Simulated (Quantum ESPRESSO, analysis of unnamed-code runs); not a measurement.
# Cost and accuracy of the highest mode of the displaced atoms of H_i in BP (F-43m) (Quantum ESPRESSO)

Aim: to see which settings move the highest mode of the displaced atoms of H_i in BP (F-43m) at charge −1, by how much and at what price.

Plane-wave DFT in Quantum ESPRESSO 7.5 at the zone centre of each supercell, on GBRV ultrasoft potentials unless a row says otherwise, each set-up with its own host cell. After a relaxation a few atoms at the defect (those nearest to its light atom or its centre) are displaced by ±0.015 Å, the others held, and the harmonic modes are solved from the forces. Times come from shared hosts of several kinds and count the displaced-atom runs alone. These are calculated values, not measurements.

Starting site of the defect: bond centre, by P. In the base set-up the atom that carries the highest mode (H) ends with B at 1.20, P at 1.71, P at 2.47, P at 2.47, P at 2.48, B at 2.59, B at 2.60 and B at 2.60 Å as nearest neighbours. The structures are local minima reached from one kind of start; other sites or distortions can lie lower, and none is compared here.

## Step 1: Size of the cell

Images of the defect overlap, and the zone centre samples the host's bands coarsely; both fade as cells grow, though unevenly, since the sampling depends on the cell's shape. All at PBE, 45 Ry.

```
host atoms (repeat)    highest modes (cm⁻¹)   highest lies on  atoms displaced  wall time × threads  note
         32 (7.9 Å)      2567, 825 (2), 694   H33, share 0.94                6          5.5 min × 4      
         54 (9.6 Å)  2389, 888 (2), 705 (2)   H55, share 0.95                6           15 min × 4      
       128 (12.9 Å)  2379, 848 (2), 711 (2)  H129, share 0.95                6           88 min × 4
```

Over cells of 32 to 128 atoms the highest mode of the displaced atoms lies between 2379 and 2567 cm⁻¹, ends at 2379 and is still moving by 11 cm⁻¹ between the last two steps.

## Step 2: Plane-wave cutoff

Host cell and all else are run anew at each cutoff; differences of energies settle sooner than total energies. 54 host atoms, PBE.

| cutoff (Ry), host volume an atom (Å³) | highest modes (cm⁻¹) | highest lies on | atoms displaced | wall time × threads | note |
| --- | --- | --- | --- | --- | --- |
| 25 (11.59) | 2416, 893 (2), 701 | H55, share 0.95 | 6 | 3.4 min × 4 |  |
| 31 (11.71) | 2397, 889 (2), 704 (2) | H55, share 0.95 | 6 | 8.7 min × 4 |  |
| 38 (11.75) | 2390, 888 (2), 704 (2) | H55, share 0.95 | 6 | 11 min × 4 |  |
| 45 (11.75) | 2389, 888 (2), 705 (2) | H55, share 0.95 | 6 | 15 min × 4 |  |
| 58 (11.74) | 2390, 888 (2), 704 (2) | H55, share 0.95 | 6 | 21 min × 4 |  |

Against the cutoff it is within about 10 cm⁻¹ of the last value from 31 Ry on. The lowest cutoff compared, 25 Ry, is off by 26 cm⁻¹.

## Step 3: Functional

Each functional has its own host cell and relaxed structures. 54 host atoms.

```csv
functional,highest modes (cm⁻¹),highest lies on,atoms displaced,wall time × threads,note
PBE,"2389, 888 (2), 705 (2)","H55, share 0.95",6,15 min × 4,
LDA,"2411, 900 (2), 690","H55, share 0.96",6,12 min × 4,
```

The functionals span 22 cm⁻¹, from PBE (2389) to LDA (2411).

## Step 4: Potentials

Other sets of potentials, each at the cutoff given and in its own relaxed host cell, with the same functional and 54 host atoms.

```csv
"potentials (cutoff in Ry; host volume an atom, Å³)",highest modes (cm⁻¹),highest lies on,atoms displaced,wall time × threads,note
JTH 2.0 PBE (40; 11.75),"2392, 888 (2), 704 (2)","H55, share 0.95",6,8.5 min × 4,
PseudoDojo 0.4.1 SR PBE standard (76; 11.75),"2392, 888 (2), 705 (2)","H55, share 0.95",6,18 min × 4,
GBRV 1.5 (45; 11.75),"2389, 888 (2), 705 (2)","H55, share 0.95",6,15 min × 4,
```

In the highest mode of the displaced atoms the rows differ by up to 3 cm⁻¹. The cutoffs of the other sets were not varied, so one may be too low; that error, in the host cell too, is part of the difference.

## Step 5: What came out

| Item | Value |
| --- | --- |
| highest mode of the displaced atoms, largest cell compared (128 atoms, PBE) | 2379 cm⁻¹ |
| spread over the cutoffs | 27 cm⁻¹ |
| spread over these functionals | 22 cm⁻¹ |
| spread over the potentials at these cutoffs | 3 cm⁻¹ |

**Reading.** Among the rows shown, the highest mode of the displaced atoms spans, largest first: the cell (size and shape) (188 cm⁻¹), the cutoff (27 cm⁻¹), the local or semilocal functional (22 cm⁻¹) and the potentials with their cutoffs (3 cm⁻¹). Each range rests on a few rows, one of which can set it, so near ranges are not ranked by this. Harmonic modes with the far atoms held; a number in brackets behind a mode counts modes that lie together (within 0.3 cm⁻¹, 1.3 in Quantum ESPRESSO). The modes aren't set against the host's spectrum here; a mode inside it is discrete only because the far atoms are held.

Wall times in the study that this comes from, which may hold more runs than are used here (Quantum ESPRESSO's pw.x), on shared hosts:

| run | level | formula | atoms | charge | k-mesh | cutoff | hardware | runs | wall time |
| --- | --- | --- | --- | --- | --- | --- | --- | --- | --- |
| cell relaxation | PBE | BP | 2 | 0 | 8×8×8 | 421.8 eV to 789.1 eV | 4 MPI ranks of Arm Neoverse V1 | 6 | 4.5 to 9 s each |
| relaxation of atoms | PBE | B64P64H; B27P27H; B16P16H | 33 to 129 | -1 | – | 421.8 eV to 789.1 eV | 4 MPI ranks of Arm Neoverse V1 | 6 | 2.5 to 45 min each |
| SCF | PBE | B64P64H; B27P27H; B16P16H | 33 to 129 | -1 | – | 421.8 eV to 789.1 eV | 4 MPI ranks of Arm Neoverse V1 | 216 | 8 s to 2.6 min each |
| cell relaxation | PBE | BP | 2 | 0 | 8×8×8 | 340.1 eV | 4 MPI ranks of AMD EPYC 9B45 (Zen 5) | 1 | 2.1 s |
| relaxation of atoms | PBE | B27P27H | 55 | -1 | – | 340.1 eV | 4 MPI ranks of AMD EPYC 9B45 (Zen 5) | 1 | 78 s |
| SCF | PBE | B27P27H | 55 | -1 | – | 340.1 eV | 4 MPI ranks of AMD EPYC 9B45 (Zen 5) | 36 | 5 to 5.9 s each |
| cell relaxation | PBE | BP | 2 | 0 | 8×8×8 | 489.8 eV to 1034 eV | 4 MPI ranks of Arm Neoverse V2 | 2 | 3.9 to 7.2 s each |
| relaxation of atoms | PBE | B27P27H | 55 | -1 | – | 544.2 eV to 1034 eV | 4 MPI ranks of Arm Neoverse V2 | 2 | 4.2 to 8.1 min each |
| SCF | PBE | B27P27H | 55 | -1 | – | 544.2 eV to 1034 eV | 4 MPI ranks of Arm Neoverse V2 | 72 | 13 to 33 s each |
| cell relaxation | LDA | BP | 2 | 0 | 8×8×8 | 612.3 eV | 4 MPI ranks of Arm Neoverse V1 | 1 | 5.3 s |
| relaxation of atoms | LDA | B27P27H | 55 | -1 | – | 612.3 eV | 4 MPI ranks of Arm Neoverse V1 | 1 | 6.5 min |
| SCF | LDA | B27P27H | 55 | -1 | – | 612.3 eV | 4 MPI ranks of Arm Neoverse V1 | 36 | 18 to 22 s each |

[Logs are printed without paths, hosts, clocks, repeated set-up lines and the standing remarks that a program may print on its own settings, such as how far it seeks lower states.]

[Hosts, paths, dates, database ids (printed as entryN), source tags and the programs' standing remarks are cut or masked in the printed files.]
